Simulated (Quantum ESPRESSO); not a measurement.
Computed results, one entry a study.

```json
{"subject": "Germanium (Fd-3m): zone-centre phonons", "lattice_ang": [[-2.8379, 0.0, 2.8379], [0.0, 2.8379, 2.8379], [-2.8379, 2.8379, 0.0]], "atoms": [["Ge", 0.5, 0.5, 0.5], ["Ge", 0.25, 0.25, 0.25]], "method": "DFT PBEsol, scalar-relativistic, plane waves, PseudoDojo norm-conserving pseudopotentials", "program": "Quantum ESPRESSO 7.5", "settings_of_one_run": "cutoff 86 Ry, 12×12×12 k-mesh, Marzari-Vanderbilt occupations, smearing width 0.02 Ry, response threshold 1.00e-18, q point (0, 0, 0)", "notes": "In a metal the frequencies hang on the k mesh and the smearing, most of all near Kohn anomalies.", "results": {"space_group_after_relaxation": "Fd-3m", "volume_per_atom": "22.9 Å³", "highest_optical_zone_centre_mode_no_lo_to_term": "280.1 cm⁻¹", "imaginary_optical_modes_at_the_zone_centre_no_q_mesh_in_this_session": "none"}}
```

Wall times in the study that this comes from, which may hold more runs than are used here (PBEsol, Ge, 2 atoms), on shared hosts:

| program | run | k-mesh | cutoff | hardware | runs | wall time |
| --- | --- | --- | --- | --- | --- | --- |
| Quantum ESPRESSO's pw.x | SCF | 6×6×6 | 86 Ry | 4 MPI ranks of Arm Neoverse V2 | 1 | 3.8 s |
| Quantum ESPRESSO's pw.x | cell relaxation | 12×12×12 | 103 Ry | 4 MPI ranks of Arm Neoverse V2 | 1 | 2.4 min |
| Quantum ESPRESSO's pw.x | SCF | 12×12×12 | 86 Ry | 4 MPI ranks of Arm Neoverse V2 | 2 | 20 s to 3.5 min each |
| Quantum ESPRESSO's ph.x | phonons by linear response | 12×12×12 | 86 Ry | 4 MPI ranks of Arm Neoverse V2 | 1 | 7.4 min |
| Quantum ESPRESSO's dynmat.x | zone-centre modes, IR and Raman | 12×12×12 | 86 Ry | 1 thread of Arm Neoverse V2 | 1 | 0.45 s |

Each time is that of one step. Some steps read the files of earlier runs, which need not all be listed here.

[Host names and launcher messages were left out of these logs when they were recorded.]

[Logs are printed without paths, hosts, clocks, repeated set-up lines and the standing remarks that a program may print on its own settings, such as how far it seeks lower states.]

[Hosts, paths, dates, database ids (printed as entryN), source tags and the programs' standing remarks are cut or masked in the printed files.]
